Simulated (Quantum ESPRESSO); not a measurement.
# Carriers in ScHO2, part 2 of 6

Aim: where do the bands of ScHO2 have their extrema, how heavy are electrons and holes, and what Seebeck coefficient follows?

Quantum ESPRESSO 7.5; DFT PBEsol, scalar-relativistic, plane waves, PseudoDojo norm-conserving pseudopotentials.

So far, gap on the ground-state mesh (eV): step 2 (a first look on a coarse mesh) 4.01.

**3. Relaxing the structure**

Band edges move by tens of meV for each per cent of volume, so cell and ions are relaxed before anything is read from the bands.

relax.in

```
 &control
    calculation='vc-relax',
    prefix='x',
    outdir='./tmp',
    pseudo_dir='./pseudo',
    tprnfor=.true.,
    tstress=.true.,
    forc_conv_thr=2.0d-05,
    etot_conv_thr=1.0d-07,
    nstep=40,
 /
 &system
    ibrav=0,
    nat=4,
    ntyp=3,
    ecutwfc=84.0,
    occupations='fixed',
    nbnd=14,
 /
 &electrons
    conv_thr=1.0d-11,
    mixing_beta=0.7,
    electron_maxstep=100,
 /
 &ions
 /
 &cell
    press_conv_thr=0.1,
 /
ATOMIC_SPECIES
 Sc     44.9559  Sc.upf
 H       1.0080  H.upf
 O      15.9990  O.upf
CELL_PARAMETERS angstrom
     1.616588939    0.933338059    4.530924000
    -1.616588939    0.933338059    4.530924000
     0.000000000   -1.866676118    4.530924000
ATOMIC_POSITIONS crystal
 Sc     0.000000000   0.000000000   0.000000000
 H      0.500000000   0.500000000   0.500000000
 O      0.589701000   0.589701000   0.589701000
 O      0.410299000   0.410299000   0.410299000
K_POINTS automatic
 9 9 9 0 0 0
```

Command:

```sh
> OMP_NUM_THREADS=1 mpirun -n 4 pw.x -nk 4 -in relax.in > relax.out
```

Log:

```text
[banner, memory and clock lines left out]
Program PWSCF v.7.5

     Message from routine setup:
     using ibrav=0 with symmetry is DISCOURAGED, use correct ibrav instead

     G-vector sticks info

     bravais-lattice index     =            0
     lattice parameter (alat)  =       9.2604  a.u.
     unit-cell volume          =     276.8045 (a.u.)^3
     number of atoms/cell      =            4
     number of atomic types    =            3
     number of electrons       =        24.00
     number of Kohn-Sham states=           14
     kinetic-energy cutoff     =      84.0000  Ry
     charge density cutoff     =     336.0000  Ry
     scf convergence threshold =      1.0E-11
     mixing beta               =       0.7000
     number of iterations used =            8  plain     mixing
     energy convergence thresh.=      1.0E-07
     force convergence thresh. =      2.0E-05
     press convergence thresh. =      1.0E-01
     Exchange-correlation= PBESOL
                           (   1   4  10   8   0   0   0)
     nstep                     =           40

     celldm(1)=   9.260381  celldm(2)=   0.000000  celldm(3)=   0.000000
     celldm(4)=   0.000000  celldm(5)=   0.000000  celldm(6)=   0.000000

     crystal axes: (cart. coord. in units of alat)
               a(1) = (   0.329890   0.190462   0.924606 )
               a(2) = (  -0.329890   0.190462   0.924606 )
               a(3) = (   0.000000  -0.380925   0.924606 )

     reciprocal axes: (cart. coord. in units 2 pi/alat)
               b(1) = (  1.515655  0.875064  0.360514 )
               b(2) = ( -1.515655  0.875064  0.360514 )
               b(3) = (  0.000000 -1.750128  0.360514 )

     PseudoPot. # 1 for Sc read from file:
     ./pseudo/Sc.upf
     Pseudo is Norm-conserving + core correction, Zval = 11.0
     Using radial grid of 1642 points,  6 beta functions with:
                l(1) =   0
                l(2) =   0
                l(3) =   1
                l(4) =   1
                l(5) =   2
                l(6) =   2

     PseudoPot. # 2 for H  read from file:
     ./pseudo/H.upf
     Pseudo is Norm-conserving, Zval =  1.0
     Using radial grid of 1180 points,  3 beta functions with:
                l(1) =   0
                l(2) =   0
                l(3) =   1

     PseudoPot. # 3 for O  read from file:
     ./pseudo/O.upf
     Pseudo is Norm-conserving + core correction, Zval =  6.0
     Using radial grid of  936 points,  5 beta functions with:
                l(1) =   0
                l(2) =   0
                l(3) =   1
                l(4) =   1
                l(5) =   2

     atomic species   valence    mass     pseudopotential
     Sc               11.00    44.95590     Sc( 1.00)
     H                 1.00     1.00800     H ( 1.00)
     O                 6.00    15.99900     O ( 1.00)

     12 Sym. Ops., with inversion, found

   Cartesian axes

     site n.     atom                  positions (alat units)
         1        Sc     tau(   1) = (   0.0000000   0.0000000   0.0000000  )
         2        H      tau(   2) = (   0.0000000   0.0000000   1.3869092  )
         3        O      tau(   3) = (   0.0000000  -0.0000000   1.6357235  )
         4        O      tau(   4) = (   0.0000000  -0.0000000   1.1380949  )

     number of k points=    85
                       cart. coord. in units 2pi/alat
        k(    1) = (   0.0000000   0.0000000   0.0000000), wk =   0.0027435
        k(    2) = (   0.0000000  -0.1944587   0.0400571), wk =   0.0164609
        k(    3) = (   0.0000000  -0.3889173   0.0801142), wk =   0.0164609
        k(    4) = (   0.0000000  -0.5833760   0.1201713), wk =   0.0164609
        k(    5) = (   0.0000000  -0.7778346   0.1602284), wk =   0.0164609
        k(    6) = (  -0.1684061  -0.0972293   0.0801142), wk =   0.0164609
        k(    7) = (  -0.1684061  -0.2916880   0.1201713), wk =   0.0329218
        k(    8) = (  -0.1684061  -0.4861466   0.1602284), wk =   0.0329218
        k(    9) = (  -0.1684061  -0.6806053   0.2002855), wk =   0.0329218
        k(   10) = (  -0.1684061   0.8750639  -0.1201713), wk =   0.0329218
        k(   11) = (  -0.1684061   0.6806053  -0.0801142), wk =   0.0329218
        k(   12) = (  -0.1684061   0.4861466  -0.0400571), wk =   0.0329218
        k(   13) = (  -0.1684061   0.2916880  -0.0000000), wk =   0.0164609
        k(   14) = (  -0.3368123  -0.1944587   0.1602284), wk =   0.0164609
        k(   15) = (  -0.3368123  -0.3889173   0.2002855), wk =   0.0329218
        k(   16) = (  -0.3368123  -0.5833760   0.2403426), wk =   0.0329218
[...]
Dense  grid:    28705 G-vectors     FFT dimensions: (  60,  60,  60)

     Initial potential from superposition of free atoms

     starting charge      23.9975, renormalised to      24.0000
     Starting wfcs are   19 randomized atomic wfcs

     per-process dynamical memory:    53.0 Mb

     Self-consistent Calculation

     iteration #  1     ecut=    84.00 Ry     beta= 0.70
     Davidson diagonalization with overlap
     ethr =  1.00E-02,  avg # of iterations =  2.0

     total energy              =    -163.74514572 Ry
     estimated scf accuracy    <       0.92652798 Ry

     iteration #  2     ecut=    84.00 Ry     beta= 0.70
     Davidson diagonalization with overlap
     ethr =  3.86E-03,  avg # of iterations =  4.9

     total energy              =    -163.67630817 Ry
     estimated scf accuracy    <       2.35605029 Ry

     iteration #  3     ecut=    84.00 Ry     beta= 0.70
     Davidson diagonalization with overlap
     ethr =  3.86E-03,  avg # of iterations =  4.5

     total energy              =    -164.18889773 Ry
     estimated scf accuracy    <       0.04707795 Ry

     iteration #  4     ecut=    84.00 Ry     beta= 0.70
     Davidson diagonalization with overlap
     ethr =  1.96E-04,  avg # of iterations =  3.2

     total energy              =    -164.19019016 Ry
     estimated scf accuracy    <       0.01913727 Ry

     iteration #  5     ecut=    84.00 Ry     beta= 0.70
     Davidson diagonalization with overlap
     ethr =  7.97E-05,  avg # of iterations =  4.6

     total energy              =    -164.19623889 Ry
     estimated scf accuracy    <       0.00111496 Ry

     iteration #  6     ecut=    84.00 Ry     beta= 0.70
     Davidson diagonalization with overlap
     ethr =  4.65E-06,  avg # of iterations =  4.8

     total energy              =    -164.19616532 Ry
     estimated scf accuracy    <       0.00065109 Ry

     iteration #  7     ecut=    84.00 Ry     beta= 0.70
     Davidson diagonalization with overlap
     ethr =  2.71E-06,  avg # of iterations =  3.8

[...]
Davidson diagonalization with overlap
     ethr =  1.45E-06,  avg # of iterations =  4.8

     total energy              =    -164.19843857 Ry
     estimated scf accuracy    <       0.00001170 Ry

     iteration #  8     ecut=    84.00 Ry     beta= 0.70
     Davidson diagonalization with overlap
     ethr =  4.87E-08,  avg # of iterations =  4.4

     total energy              =    -164.19844308 Ry
     estimated scf accuracy    <       0.00000101 Ry

     iteration #  9     ecut=    84.00 Ry     beta= 0.70
     Davidson diagonalization with overlap
     ethr =  4.21E-09,  avg # of iterations =  4.2

     total energy              =    -164.19844342 Ry
     estimated scf accuracy    <       0.00000002 Ry

     iteration # 10     ecut=    84.00 Ry     beta= 0.70
     Davidson diagonalization with overlap
     ethr =  7.57E-11,  avg # of iterations =  5.2

     total energy              =    -164.19844344 Ry
     estimated scf accuracy    <          3.0E-09 Ry

     iteration # 11     ecut=    84.00 Ry     beta= 0.70
     Davidson diagonalization with overlap
     ethr =  1.25E-11,  avg # of iterations =  2.9

     total energy              =    -164.19844344 Ry
     estimated scf accuracy    <          1.9E-10 Ry

     iteration # 12     ecut=    84.00 Ry     beta= 0.70
     Davidson diagonalization with overlap
     ethr =  8.00E-13,  avg # of iterations =  4.8

     total energy              =    -164.19844344 Ry
     estimated scf accuracy    <          2.3E-12 Ry

     iteration # 13     ecut=    84.00 Ry     beta= 0.70
     Davidson diagonalization with overlap
     ethr =  1.00E-13,  avg # of iterations =  2.5

     total energy              =    -164.19844344 Ry
     estimated scf accuracy    <          6.4E-13 Ry

     iteration # 14     ecut=    84.00 Ry     beta= 0.70
     Davidson diagonalization with overlap
     ethr =  1.00E-13,  avg # of iterations =  1.0

     End of self-consistent calculation

          k = 0.0000 0.0000 0.0000 (  3475 PWs)   bands (ev):

[...]
k = 0.0000-0.7874 0.1622 (  3480 PWs)   bands (ev):

[...]
k =-0.1705 0.2953-0.0000 (  3457 PWs)   bands (ev):

[...]
k =-0.3410 0.9843-0.0811 (  3476 PWs)   bands (ev):

[...]
k =-0.3410 0.7874-0.0406 (  3471 PWs)   bands (ev):

[...]
k =-0.3410 0.5906-0.0000 (  3469 PWs)   bands (ev):

[...]
k =-0.5115 1.0827-0.0406 (  3465 PWs)   bands (ev):

[...]
k =-0.6819 1.1811-0.0000 (  3468 PWs)   bands (ev):

[...]
k = 0.0000-0.1969 0.1622 (  3468 PWs)   bands (ev):

[...]
k = 0.0000-0.3937 0.2028 (  3468 PWs)   bands (ev):

[...]
k = 0.0000-0.5906 0.2433 (  3479 PWs)   bands (ev):

[...]
k =-0.0000 0.7874-0.0406 (  3482 PWs)   bands (ev):

[...]
k =-0.1705-0.4921 0.2839 (  3468 PWs)   bands (ev):

[...]
k =-0.1705 1.0827-0.0406 (  3478 PWs)   bands (ev):

[...]
k =-0.3410-0.1969 0.2839 (  3457 PWs)   bands (ev):

[...]
k =-0.3410-0.3937 0.3245 (  3465 PWs)   bands (ev):

[...]
k =-0.5115-0.2953 0.3650 (  3450 PWs)   bands (ev):

[...]
k = 0.8524 0.0984-0.2028 (  3473 PWs)   bands (ev):

[...]
k = 0.6819 0.3937-0.2028 (  3476 PWs)   bands (ev):

[...]
k = 0.6819 0.1969-0.1622 (  3468 PWs)   bands (ev):

[...]
k = 0.5115 0.2953-0.1217 (  3464 PWs)   bands (ev):

[...]
k = 0.0000-0.1969 0.2839 (  3463 PWs)   bands (ev):

[...]
k = 0.0000-0.3937 0.3245 (  3457 PWs)   bands (ev):

[...]
k = 0.0000 0.9843 0.0406 (  3464 PWs)   bands (ev):

[...]
k = 0.0000 0.7874 0.0811 (  3472 PWs)   bands (ev):

[...]
k =-0.1705-0.0984 0.3245 (  3475 PWs)   bands (ev):

[...]
k =-0.1705-0.2953 0.3650 (  3463 PWs)   bands (ev):

[...]
k =-0.1705 0.8859 0.1217 (  3476 PWs)   bands (ev):

[...]
k =-0.3410-0.1969 0.4056 (  3456 PWs)   bands (ev):

[...]
k =-0.3410 1.3780 0.0811 (  3464 PWs)   bands (ev):

[...]
k =-0.3410 1.1811 0.1217 (  3470 PWs)   bands (ev):

[...]
k =-0.3410 0.9843 0.1622 (  3476 PWs)   bands (ev):

[...]
k = 1.0229 0.5906-0.2433 (  3460 PWs)   bands (ev):

[...]
k = 1.0229 0.3937-0.2028 (  3464 PWs)   bands (ev):

[...]
k = 0.8524 0.4921-0.1622 (  3466 PWs)   bands (ev):

[...]
k = 0.0000-0.0000 0.3650 (  3475 PWs)   bands (ev):

[...]
k = 0.0000-0.1969 0.4056 (  3454 PWs)   bands (ev):

[...]
k =-0.0000 1.3780 0.0811 (  3455 PWs)   bands (ev):

   -40.7222 -19.6066 -19.5432 -19.3157 -10.6216  -9.7917   0.9680   3.4919
[...]
k = 0.0000 1.1811 0.1217 (  3458 PWs)   bands (ev):

   -40.6988 -19.7828 -19.5207 -19.3545 -10.6780  -9.5091   0.8675   3.3578
[...]
k =-0.1705-0.0984 0.4461 (  3465 PWs)   bands (ev):

   -40.7427 -19.6505 -19.3513 -19.2815 -10.6886  -9.9283   1.1081   3.5246
[...]
k =-0.1705 1.4764 0.1217 (  3462 PWs)   bands (ev):

   -40.7284 -19.6128 -19.4869 -19.3126 -10.6218  -9.8557   1.0351   3.6345
     3.7496   4.1693   5.3367   5.6701  11.0485  11.4750

          k =-0.1705 1.2796 0.1622 (  3461 PWs)   bands (ev):

   -40.7065 -19.6829 -19.5500 -19.3659 -10.6725  -9.5833   0.8851   3.6865
     3.8907   4.1898   5.0178   5.3684  10.9546  11.6091

          k = 1.1934 0.6890-0.2028 (  3452 PWs)   bands (ev):

   -40.7222 -19.6049 -19.5447 -19.3159 -10.6408  -9.7743   0.9828   3.7611
     3.8292   4.0624   5.1603   5.6512  10.8712  11.7321

          k =-0.0000 0.0000 0.4867 (  3483 PWs)   bands (ev):

   -40.7507 -19.6738 -19.2678 -19.2678 -10.5983 -10.1202   1.4060   3.5584
     3.5584   3.6093   6.0656   6.0656  11.1703  11.1703

          k = 0.0000 1.5749 0.1622 (  3470 PWs)   bands (ev):

   -40.7427 -19.6523 -19.3512 -19.2814 -10.5373 -10.0988   1.3076   3.5657
     3.6265   3.7968   5.7568   5.9527  11.0821  11.3441

     highest occupied, lowest unoccupied level (ev):     6.1964   10.2917

!    total energy              =    -164.19844344 Ry
     estimated scf accuracy    <          5.9E-14 Ry

     The total energy is the sum of the following terms:
     one-electron contribution =     -65.28685197 Ry
     hartree contribution      =      43.58948547 Ry
     xc contribution           =     -33.40441880 Ry
     ewald contribution        =    -109.09665814 Ry

     convergence has been achieved in  14 iterations

     Forces acting on atoms (cartesian axes, Ry/au):

     atom    1 type  1   force =     0.00000000    0.00000000    0.00000000
     atom    2 type  2   force =     0.00000000    0.00000000    0.00000000
     atom    3 type  3   force =    -0.00000000   -0.00000000    0.00001038
     atom    4 type  3   force =    -0.00000000   -0.00000000   -0.00001038

     Total force =     0.000015     Total SCF correction =     0.000000

     Computing stress (Cartesian axis) and pressure

          total   stress  (Ry/bohr**3)                   (kbar)     P=       -0.28
  -0.00000205  -0.00000000  -0.00000000           -0.30       -0.00       -0.00
   0.00000000  -0.00000205  -0.00000000            0.00       -0.30       -0.00
   0.00000000  -0.00000000  -0.00000171            0.00       -0.00       -0.25

     XML data file, charge density, pseudopotentials, collected wavefunctions
```

Run time: 5.8 min. Hardware: 4 MPI ranks of Arm Neoverse V1, shared host; peak memory 0.11 GiB.

Step by step:

```tsv
step	energy less that of the first step (eV)	largest force (eV/Å)	volume (Å³)
1	0.0000	0.2123	41.02
2	-0.0281	0.0237	39.80
3	-0.0290	0.0125	39.52
4	-0.0291	0.0062	39.53
5	-0.0291	0.0008	39.54
6	-0.0291	0.0003	39.53
7	-0.0288	0.0003	39.53
```

```tsv
conventional cell, symmetrised	before	after	change
a (Å)	3.233	3.194	-1.2 %
b (Å)	3.233	3.194	-1.2 %
c (Å)	13.593	13.425	-1.2 %
volume (Å³/atom)	10.25	9.88	-3.6 %
```

Final coordinates:

```xyz
4
Lattice="1.5969 0.9220 4.4751 -1.5969 0.9220 4.4751 0.0000 -1.8439 4.4751" Properties=species:S:1:pos:R:3 pbc="T T T"
Sc    0.0000    0.0000    0.0000
H     0.0000    0.0000    6.7126
O     0.0000    0.0000    7.9212
O     0.0000    0.0000    5.5041
```

Numbers from this step:

- free energy: -2234.0336 eV
- energy per atom: -558.5084 eV
- volume per atom: 9.883 Å³
- pressure: -0.02833 GPa
- gap on the ground-state mesh: 4.095 eV

The relaxation ends with a largest force of 2.7e-4 eV/Å.

(Part 2 of 6 ends here.)

[Launcher and loader lines and one remark on files are left out of these logs.]

[Logs are printed without paths, hosts, clocks, repeated set-up lines and the standing remarks that a program may print on its own settings, such as how far it seeks lower states.]

[Hosts, paths, dates, database ids (printed as entryN), source tags and the programs' standing remarks are cut or masked in the printed files.]
